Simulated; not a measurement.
# Magnetic state of SrCo2P2 from several starts

Does SrCo2P2 prefer parallel or opposed moments?

Main program and level: unnamed code; PBEsol; plane-wave spin-polarised DFT, collinear, default PAW files, self-consistent single point.

In doubt: couplings from runs with rigid moments are approximate, which bears on exchange couplings and what follows from them.

### Step 1. The starting structure

It takes space group I4/mmm (No. 139, tetragonal). The conventional cell has a = 3.794 Å, b = 3.794 Å, c = 11.610 Å, α = 90.00°, β = 90.00°, γ = 90.00°. Nearest to Sr lie 8 P at 3.18 Å and 8 Co at 3.47 Å. Co has 4 P at 2.24 Å and 4 Co at 2.68 Å and 4 Sr at 3.47 Å nearest. P has 4 Co at 2.24 Å and 4 Sr at 3.18 Å nearest. Farther neighbours are not listed.

### Step 2. Start 1: ferro ++

The density is converged from the given moments; the state reached depends on that start.

All moments start parallel, the simplest order.

Input file input.yaml:

```yaml
crystal:
  lattice:
    - [-1.897, 1.897, 5.805]
    - [1.897, -1.897, 5.805]
    - [1.897, 1.897, -5.805]
  atoms:
    - { symbol: Sr, position: [0.0, 0.0, 0.0] }
    - { symbol: Co, position: [0.75, 0.25, 0.5], spin: 2.0 }
    - { symbol: Co, position: [0.25, 0.75, 0.5], spin: 2.0 }
    - { symbol: P, position: [0.3525, 0.3525, 0.0] }
    - { symbol: P, position: [0.6475, 0.6475, 0.0] }
magnetization:
  spin_polarized: true
kpoints:
  mp_grid: { grid: [12, 12, 12] }
hamiltonian:
  xc: pbesol
scf:
  occupations: { method: fermi_dirac, width: 0.05 }
checkpoint:
  write: ground.run
  compress: false
  write_wavefunctions: false
  write_every: 100000
```

The run is started by

```
$ dft run input.yaml --threads 4 --pin off --max-ram 8192MiB --backend cpu --events-out ev --progress --plain --runs-dir out
```

Numbers of over 12 decimals in the logs are rounded to 6 here.

What it wrote:

```text
basis.fft_grid_basis auto: the FFT boxes are laid along the combinations [[1, 0, 1], [0, 1, 1], [0, 0, 1]] of the cell's own vectors, 3.794, 3.794 and 6.395 Å long. The dense box has 27×27×45 points. Along the cell's own vectors, as sized, it would have 45×45×45, 2.78 times as many. Of the 16 symmetry operations that the crystal satisfies within crystal.symmetry.tolerance (time reversal apart; of a slab, those that k [...]
Engine: dft, aarch64-unknown-linux-gnu
Pseudopotentials: kind: paw
Pseudopotential: Sr, paw, valence charge 10, recommended cutoff 420 eV (normal), Sr.paw
Pseudopotential: Co, paw, valence charge 17, recommended cutoff 420 eV (normal), Co.paw
Pseudopotential: P, paw, valence charge 5, recommended cutoff 420 eV (normal), P.paw
Functional definition: PBEsol
  exchange = pbesol_x
  correlation = pbesol_c
Crystal: 5 atoms, lattice volume = 83.560 Å³
Basis set: ecut = 420 eV, 1623 PW (Γ), FFT grids on a1+a3, a2+a3, a3
Bands: 35, of which v1, the nominal top of the filled ones, is band 27 counted from 1 (26 counted from 0)
Symmetry: 16 space group operations
Space group: I4/mmm (ITA 139), of the structure as read, at distance tolerance 4.4e-5 Å
Magnetic group: BNS 139.531 (UNI 1191), of the structure as read, at distance tolerance 4.4e-5 Å
k-points: 163 of 1728
Non-local potential: Sr, projectors of the file, l = 0: 3, l = 1: 2, l = 2: 2
Non-local potential: Co, projectors of the file, l = 0: 3, l = 1: 2, l = 2: 3, l = 3: 1
Non-local potential: P, projectors of the file, l = 0: 2, l = 1: 2, l = 2: 2
PAW form: soft (Blöchl's): semilocal exchange-correlation on the pseudo side does not see the compensation charge
PAW frozen core: Sr, regenerated for the run's functional, and the local potential with it (the file was generated under x = pbe(κ = 0.804, μ = 0.219515), c = pbe(β = 0.066725))
PAW frozen core: Co, regenerated for the run's functional, and the local potential with it (the file was generated under x = pbe(κ = 0.804, μ = 0.219515), c = pbe(β = 0.066725))
PAW frozen core: P, regenerated for the run's functional, and the local potential with it (the file was generated under x = pbe(κ = 0.804, μ = 0.219515), c = pbe(β = 0.066725))
PAW one-centre angular grid: Sr, 110 points (default); XC on 64 Gauss nodes
PAW one-centre angular grid: Co, 590 points (default); XC on 64 Gauss nodes
PAW one-centre angular grid: P, 110 points (default); XC on 64 Gauss nodes
Initial density: superposition of atomic densities (chi_scale 0.1, normalization cell, long waves kept (reshape's long-wave potential 0.02 eV rms))
Starting moments: Σ|m| = 4 μB on 2 of 5 sites
Initial wavefunctions: pseudopotential atomic-orbital guess
Functional: x = pbesol(κ = 0.804, μ = 0.123457), c = pbesol(β = 0.046)
SCF iter   1: F=—  HF=-15167.862116 eV  |F-HF|=—  |Δ(HF+E_count)|=         —  Δρ=2.15e-1 (↑2.15e-1 ↓2.86e-2)  dr2=3.05e1  dr2_m=9.55e0  M=0.516 μB ∫|m|=0.968 μB  β_m=0.30  ethr=3.10e-3  ⟨swp⟩=9.0  Hψ=60754  notcnv=0  defer=11
Mixer restart at iter 1: flushing history
preconditioner: auto → Kerker (q_TF=auto, 2.537 Å⁻¹)  [metal: Δε(μ)=0.002 eV  Ē_g=9.161 eV  σ=0.050 eV  W_gap=0.01  n_scr=24 (ndim 8)  ℏωp=24.4 eV  f_vac=0.000  D(μ)=3.29/eV (n_scr^D=32)]
spin=Collinear: Kerker preconditioning applied to the charge; magnetization (m = ρ↑ − ρ↓) channel mixes plain (no charge-response kernel on spin).
SCF iter   2: F=—  HF=-15159.615945 eV  |F-HF|=—  |Δ(HF+E_count)|=         —  Δρ=8.05e-2 (↑7.49e-2 ↓8.05e-2)  dr2=1.11e0  dr2_m=4.48e0  M=0.673 μB ∫|m|=0.914 μB  β_m=0.30  ethr=3.10e-3  ⟨swp⟩=3.8  Hψ=29081  notcnv=0  defer=396
Mixer restart at iter 2: flushing history
SCF iter   3: F=—  HF=-15160.274265 eV  |F-HF|=—  |Δ(HF+E_count)|=   6.58e-1  Δρ=6.16e-2 (↑4.67e-2 ↓6.16e-2)  dr2=4.56e-1  dr2_m=2.17e0  M=0.716 μB ∫|m|=0.915 μB  β_m=0.63  ethr=2.06e-3  ⟨swp⟩=2.1  Hψ=17332  notcnv=0  defer=408
SCF iter   4: F=—  HF=-15162.723277 eV  |F-HF|=—  |Δ(HF+E_count)|=    2.45e0  Δρ=9.68e-3 (↑6.63e-3 ↓9.68e-3)  dr2=2.40e-1  dr2_m=2.65e-2  M=0.771 μB ∫|m|=0.870 μB  β_m=0.82  ethr=8.44e-4  ⟨swp⟩=3.2  Hψ=24343  notcnv=0  defer=410
SCF iter   5: F=—  HF=-15162.804724 eV  |F-HF|=—  |Δ(HF+E_count)|=   8.14e-2  Δρ=1.64e-2 (↑1.64e-2 ↓1.39e-2)  dr2=6.96e-1  dr2_m=1.57e-3  M=0.824 μB ∫|m|=0.898 μB  β_m=0.65  ethr=4.45e-4  ⟨swp⟩=2.3  Hψ=24463  notcnv=0  defer=448
SCF iter   6: F=—  HF=-15162.683536 eV  |F-HF|=—  |Δ(HF+E_count)|=   1.21e-1  Δρ=8.06e-3 (↑8.06e-3 ↓5.62e-3)  dr2=8.20e-2  dr2_m=1.48e-3  M=0.750 μB ∫|m|=0.829 μB  β_m=0.83  ethr=4.45e-4  ⟨swp⟩=3.2  Hψ=24461  notcnv=0  defer=448
SCF iter   7: F=—  HF=-15162.719391 eV  |F-HF|=—  |Δ(HF+E_count)|=   3.59e-2  Δρ=3.31e-3 (↑3.31e-3 ↓1.11e-3)  dr2=8.54e-3  dr2_m=1.34e-3  M=0.738 μB ∫|m|=0.820 μB  β_m=0.91  ethr=1.52e-4  ⟨swp⟩=2.1  Hψ=18952  notcnv=0  defer=455
SCF iter   8: F=—  HF=-15162.720928 eV  |F-HF|=—  |Δ(HF+E_count)|=   1.54e-3  Δρ=6.22e-4 (↑6.22e-4 ↓4.91e-4)  dr2=1.49e-4  dr2_m=2.18e-4  M=0.722 μB ∫|m|=0.801 μB  β_m=0.96  ethr=1.58e-5  ⟨swp⟩=2.0  Hψ=21511  notcnv=0  defer=456
SCF iter   9: F=—  HF=-15162.721025 eV  |F-HF|=—  |Δ(HF+E_count)|=   9.73e-5  Δρ=6.16e-4 (↑6.16e-4 ↓2.31e-4)  dr2=4.94e-4  dr2_m=3.22e-5  M=0.714 μB ∫|m|=0.791 μB  β_m=0.96  ethr=2.76e-7  ⟨swp⟩=2.0  Hψ=15536  notcnv=0  defer=456
SCF iter  10: F=—  HF=-15162.721034 eV  |F-HF|=—  |Δ(HF+E_count)|=   8.88e-6  Δρ=1.07e-4 (↑1.07e-4 ↓7.49e-5)  dr2=2.19e-5  dr2_m=2.45e-7  M=0.714 μB ∫|m|=0.791 μB  β_m=0.98  ethr=2.76e-7  ⟨swp⟩=2.0  Hψ=15468  notcnv=0  defer=456
SCF iter  11: F=—  HF=-15162.721034 eV  |F-HF|=—  |Δ(HF+E_count)|=   6.00e-7  Δρ=1.73e-5 (↑1.73e-5 ↓1.46e-5)  dr2=6.75e-7  dr2_m=2.87e-9  M=0.715 μB ∫|m|=0.791 μB  β_m=0.99  ethr=4.06e-8  ⟨swp⟩=2.0  Hψ=14564  notcnv=0  defer=456
SCF iter  12: F=—  HF=-15162.721034 eV  |F-HF|=—  |Δ(HF+E_count)|=   5.87e-8  Δρ=1.64e-6 (↑1.64e-6 ↓1.55e-6)  dr2=7.75e-9  dr2_m=1.26e-11  M=0.715 μB ∫|m|=0.791 μB  β_m=0.99  ethr=1.25e-9  ⟨swp⟩=2.0  Hψ=16510  notcnv=0  defer=456
SCF iter  13: F=-15162.721034 eV  HF=-15162.721034 eV  |F-HF|=1.42e-10  |Δ(HF+E_count)|=  6.06e-10  Δρ=3.65e-7 (↑3.08e-7 ↓3.65e-7)  dr2=3.34e-10  dr2_m=2.51e-12  M=0.715 μB ∫|m|=0.791 μB  ethr=1.43e-11  ⟨swp⟩=1.0  Hψ=30314  notcnv=0
SCF 1 converged in 13 iterations: F = -15162.721034 eV  dr2 = 3.34e-10
  greatest PAW one-centre occupation: 1.001 electrons in one spin orbital (limit 2), on the Co atom at site 2 (counted from 0), in its partial waves of l = 1
SCF converged after 13 iterations
Magnetization: 0.7149 μB (27.3575 up, 26.6425 down)
Absolute magnetization: 0.7913 μB (∫|ρ↑−ρ↓|, with the PAW one-centre terms)
Spin contamination: 0.0194 ħ² per cell (⟨S²⟩ above its minimum at these occupations)
Per-site moments (μB) at R_I (Å): [(0.00833233, 1.312877), (0.344259, 0.923739), (0.344259, 0.923739), (0.00201149, 0.923739), (0.00201149, 0.923739)]
Free energy (F): -15162.721034 eV
Harris-Foulkes:  -15162.721034 eV  (|F-HF|=1.42e-10)
Internal energy: -15162.690913 eV  (E = F + TS)
E sigma→0 (E₀):  -15162.705973 eV
Entropy (-TS):   -0.030121 eV (-6.024 meV/atom)
Fermi energy:    11.977422 eV
--- Per-component energies (eV) ---
  E_band       = -720.206329
  E_kinetic    = 1300.937102
  E_local      = -9857.903198  (includes V_loc(G=0)·N_el)
  E_nonlocal   = 1185.148829
  E_hartree    = 4191.935079
  E_xc         = -611.993876
  E_vxc        = -695.748230  (∫ρ·V_xc dr)
  E_paw        = -6720.687779  (= ΣΔE_a)
  E_vpaw       = -1036.511022  (= ΣTr[D̂ρ^β])
  E_aug_tail   = 0.000113  (compensation charges beyond the density's cutoff)
  E_ewald      = -4650.730562
  E_core_change = 0.603378  (= ΣΔE_core)
  E_smearing   = -0.030121  (= −TS)
  E_closure    = 0.000000  (closes the sum)
  Σ components = -15162.721034   (vs F -15162.721034, Δ=0.00e0)
```

Wall time 17 s (4 threads of Arm Neoverse V2, shared host); peak memory 0.86 GiB; 64 s of CPU time.

Site moment by atom:

```tsv
atom	site moment (μB)
Sr1	0.008
Co2	0.344
Co3	0.344
P4	0.002
P5	0.002
```

The run ends ferromagnetic, with moments up to 0.344 μB.

### Step 3. Run 2 (antiferro +−)

Now an order with opposed moments, at the same cutoff and smearing.

Edit input.yaml of step 2 so:

```diff
@@ -8,3 +8,3 @@
     - { symbol: Co, position: [0.75, 0.25, 0.5], spin: 2.0 }
-    - { symbol: Co, position: [0.25, 0.75, 0.5], spin: 2.0 }
+    - { symbol: Co, position: [0.25, 0.75, 0.5], spin: -2.0 }
     - { symbol: P, position: [0.3525, 0.3525, 0.0] }
```

What it wrote:

```text
[...]
Crystal: 5 atoms, lattice volume = 83.560 Å³
Basis set: ecut = 420 eV, 1623 PW (Γ), FFT grids on a1+a3, a2+a3, a3
Bands: 35, of which v1, the nominal top of the filled ones, is band 27 counted from 1 (26 counted from 0)
Symmetry: 8 space group operations
[...]
k-points: 163 of 1728 (time reversal used)
[...]
Starting moments: Σ|m| = 4 μB on 2 of 5 sites
Starting magnetic order: antiferromagnet; an inversion exchanges its spin sublattices: spin-degenerate at every k-point
[...]
SCF iter   1: F=—  HF=-15167.443743 eV  |F-HF|=—  |Δ(HF+E_count)|=         —  Δρ=1.30e-1 (↑1.30e-1 ↓1.30e-1)  dr2=3.02e1  dr2_m=4.61e0  M=0.000 μB ∫|m|=1.796 μB  β_m=0.30  ethr=3.10e-3  ⟨swp⟩=8.8  Hψ=61438  notcnv=0  defer=13
[...]
SCF iter  20: F=-15162.721034 eV  HF=-15162.721034 eV  |F-HF|=6.82e-8  |Δ(HF+E_count)|=   3.21e-9  Δρ=5.40e-6 (↑4.89e-6 ↓5.40e-6)  dr2=7.46e-8  dr2_m=5.29e-10  M=0.715 μB ∫|m|=0.791 μB  ethr=5.44e-11  ⟨swp⟩=1.0  Hψ=26461  notcnv=0
SCF 1 converged in 20 iterations: F = -15162.721034 eV  dr2 = 7.46e-8
[...]
WARN: the starting moments were not kept: 1 of 2 ended reversed and 1 kept their direction, counting a site from 0.1 of the cell's largest site moment. The largest reversed, site 2 (counted from 0, in the order of the report's site_moments_mub), started with -2.0 μB and closes at +3.4e-1 μB in its sphere. The starting moments cancel, and the net magnetisation is 7.2e-1 μB in size, over 0.1 of its absolute magnetisati [...]
SCF converged after 20 iterations
Magnetization: 0.7149 μB (27.3575 up, 26.6425 down)
Absolute magnetization: 0.7913 μB (∫|ρ↑−ρ↓|, with the PAW one-centre terms)
[...]
Per-site moments (μB) at R_I (Å): [(0.00833231, 1.312877), (0.344253, 0.923739), (0.344262, 0.923739), (0.00201076, 0.923739), (0.00201076, 0.923739)]
Free energy (F): -15162.721034 eV
[...]
Internal energy: -15162.690913 eV  (E = F + TS)
E sigma→0 (E₀):  -15162.705973 eV
Entropy (-TS):   -0.030121 eV (-6.024 meV/atom)
Fermi energy:    11.977448 eV
[...]
```

It took 41 s on 4 threads; peak memory 0.89 GiB.

Site moment by atom:

```tsv
atom	site moment (μB)
Sr1	0.008
Co2	0.344
Co3	0.344
P4	0.002
P5	0.002
```

The run ends ferromagnetic, with moments up to 0.344 μB; some typed moments turned over.

### Step 4. Order 3, typed as antiferro q=(1/2,1/2,1/2) +−−+

Wavevectors q are in fractions of the reciprocal vectors of the first cell as typed.

The cell is doubled to 10 atoms to hold this order.

input.yaml, the sections that differ from step 3:

```yaml
crystal:
  lattice:
    - [-3.794, 3.794, 11.61]
    - [0.0, 0.0, 11.61]
    - [0.0, 3.794, 0.0]
  atoms:
    - { symbol: Sr, position: [0.0, 0.0, 0.0] }
    - { symbol: Sr, position: [0.5, 0.0, 0.0] }
    - { symbol: Co, position: [0.0, 0.25, 0.5], spin: 2.0 }
    - { symbol: Co, position: [0.5, 0.25, 0.5], spin: -2.0 }
    - { symbol: Co, position: [0.5, 0.75, 0.5], spin: -2.0 }
    - { symbol: Co, position: [0.0, 0.75, 0.5], spin: 2.0 }
    - { symbol: P, position: [0.0, 0.3525, 0.0] }
    - { symbol: P, position: [0.5, 0.3525, 0.0] }
    - { symbol: P, position: [0.0, 0.6475, 0.0] }
    - { symbol: P, position: [0.5, 0.6475, 0.0] }
kpoints:
  mp_grid: { grid: [6, 12, 12] }
# magnetization, hamiltonian, scf, checkpoint: as in step 3
```

What it wrote:

```text
[... 8 set-up lines as in the run before ...]
Crystal: 10 atoms, lattice volume = 167.119 Å³
Basis set: ecut = 420 eV, 3247 PW (Γ)
[...]
Starting moments: Σ|m| = 8 μB on 4 of 10 sites; this step starts from the density that it was given
[...]
the translation (0.5, 0, 0) carries every atom to within crystal.symmetry.tolerance of an atom of its element with the starting moment reversed, but both spin channels are solved: the run starts from a saved state that isn't shown to keep it, or this solve from the single point that its walk made first
[...]
spin=Collinear: Kerker preconditioning applied to the charge; magnetization (m = ρ↑ − ρ↓) channel mixes plain (no charge-response kernel on spin).
[...]
```

Run time: 5 min. Hardware: 4 threads; peak memory 6.1 GiB.

The run was cut off at the time limit after its SCF loop had closed; no result of it is taken.

### Step 5. Order 4, typed as antiferro q=(0,0,1/2) +−+−

A self-consistent run from these starting moments shows which magnetic state they lead to.

The cell is doubled to 10 atoms to hold this order.

input.yaml, the sections that differ from step 4:

```yaml
crystal:
  lattice:
    - [-1.897, 1.897, 5.805]
    - [1.897, -1.897, 5.805]
    - [3.794, 3.794, -11.61]
  atoms:
    - { symbol: Sr, position: [0.0, 0.0, 0.0] }
    - { symbol: Sr, position: [0.0, 0.0, 0.5] }
    - { symbol: Co, position: [0.75, 0.25, 0.25], spin: 2.0 }
    - { symbol: Co, position: [0.75, 0.25, 0.75], spin: -2.0 }
    - { symbol: Co, position: [0.25, 0.75, 0.25], spin: 2.0 }
    - { symbol: Co, position: [0.25, 0.75, 0.75], spin: -2.0 }
    - { symbol: P, position: [0.3525, 0.3525, 0.0] }
    - { symbol: P, position: [0.3525, 0.3525, 0.5] }
    - { symbol: P, position: [0.6475, 0.6475, 0.0] }
    - { symbol: P, position: [0.6475, 0.6475, 0.5] }
kpoints:
  mp_grid: { grid: [12, 12, 6] }
# magnetization, hamiltonian, scf, checkpoint: as in step 4
```

What it wrote:

```text
[...]
Crystal: 10 atoms, lattice volume = 167.119 Å³
Basis set: ecut = 420 eV, 3247 PW (Γ), FFT grids on a1+a2+a3, a2, −a1+a2
Bands: 70, of which v1, the nominal top of the filled ones, is band 54 counted from 1 (53 counted from 0)
[... 1 set-up line as in the run before ...]
[...]
k-points: 154 of 864
[...]
Starting moments: Σ|m| = 8 μB on 4 of 10 sites
[...]
Free energy (F): -30325.420445 eV
[...]
Internal energy: -30325.344940 eV  (E = F + TS)
E sigma→0 (E₀):  -30325.382693 eV
Entropy (-TS):   -0.075506 eV (-7.551 meV/atom)
Fermi energy:    11.996940 eV
[...]
[key lines of the parts left out:]
SCF converged after 13 iterations
Magnetization: 0.0000 μB (54.0000 up, 54.0000 down)
```

Elapsed: 2.8 min, on 4 threads; peak memory 2.7 GiB.

The run ends antiferromagnetic, with moments up to 0.255 μB, 2.16 meV an atom above the first run in free energy.

### Step 6. Ranking

Lowest of the starts tried; no proof of the ground state; «order kept» is no where a typed moment turned over or fell under 0.15 μB. Ranking, by row:

```tsv
typed order	final state	order kept	energy over the lowest (meV an atom)	energy (meV a magnetic atom)	largest moment (μB)	net moment (μB a cell)	atoms
ferro ++	ferromagnetic	yes	0	0	0.344	0.715	5
antiferro +-	ferromagnetic	no	0	0	0.344	0.715	5
antiferro q=(0,0,1/2) +-+-	antiferromagnetic	yes	2.162	5.406	0.255	0	10
```

### Step 7. What came out

| Quantity | Value |
| --- | --- |
| lowest state found | ferromagnetic (typed ferro ++) |
| largest site moment in that state | 0.344 μB |
| net moment a cell in that state | 0.71 μB |
| next state | antiferromagnetic, 5.41 meV a magnetic atom higher |

What this shows: Of the runs that finished, the ferromagnetic state from the start «ferro ++» lies lowest, with moments up to 0.344 μB, 5.4 meV a magnetic atom below the next, an antiferromagnetic state. 1 of 3 starts lost or turned typed moments, so their energies belong to the state reached, not the one typed. A coupling run on the lowest state with moments reads a negative rotation (-0.16 meV a cell at q = (0.19, 0.19, -0.19) of its cell, a point of a coarse mesh), so another order, collinear or not, may lie lower; for orders in the ranking the self-consistent energies outweigh this reading. Not in the ranking, since the run did not finish: «antiferro q=(1/2,1/2,1/2) +−−+». These are free energies at a smearing of 0.05 eV; extrapolated to zero width the step to the next state is 7.31 meV a magnetic atom.

To bear in mind: Only free energies at a smearing of 0.05 eV are compared; with states at the Fermi level the differences shift at zero width. Only 2 distinct collinear end states were compared; further patterns, canted and longer-period orders are not in the ranking. The cell is a database entry; whether it is the phase that this substance takes at low temperature was not checked, so the results belong to this structure alone.

[Logs and program files are shortened in this print: banners, set-up blocks, solver, clock and traceback lines can be left out without a mark of their own.]

[Logs are printed without paths, hosts, clocks, repeated set-up lines and the standing remarks that a program may print on its own settings, such as how far it seeks lower states.]

[Hosts, paths, dates, database ids (printed as entryN), source tags and the programs' standing remarks are cut or masked in the printed files.]

[Where a cell is said to come from a database of computed structures, the database is the Materials Project.]
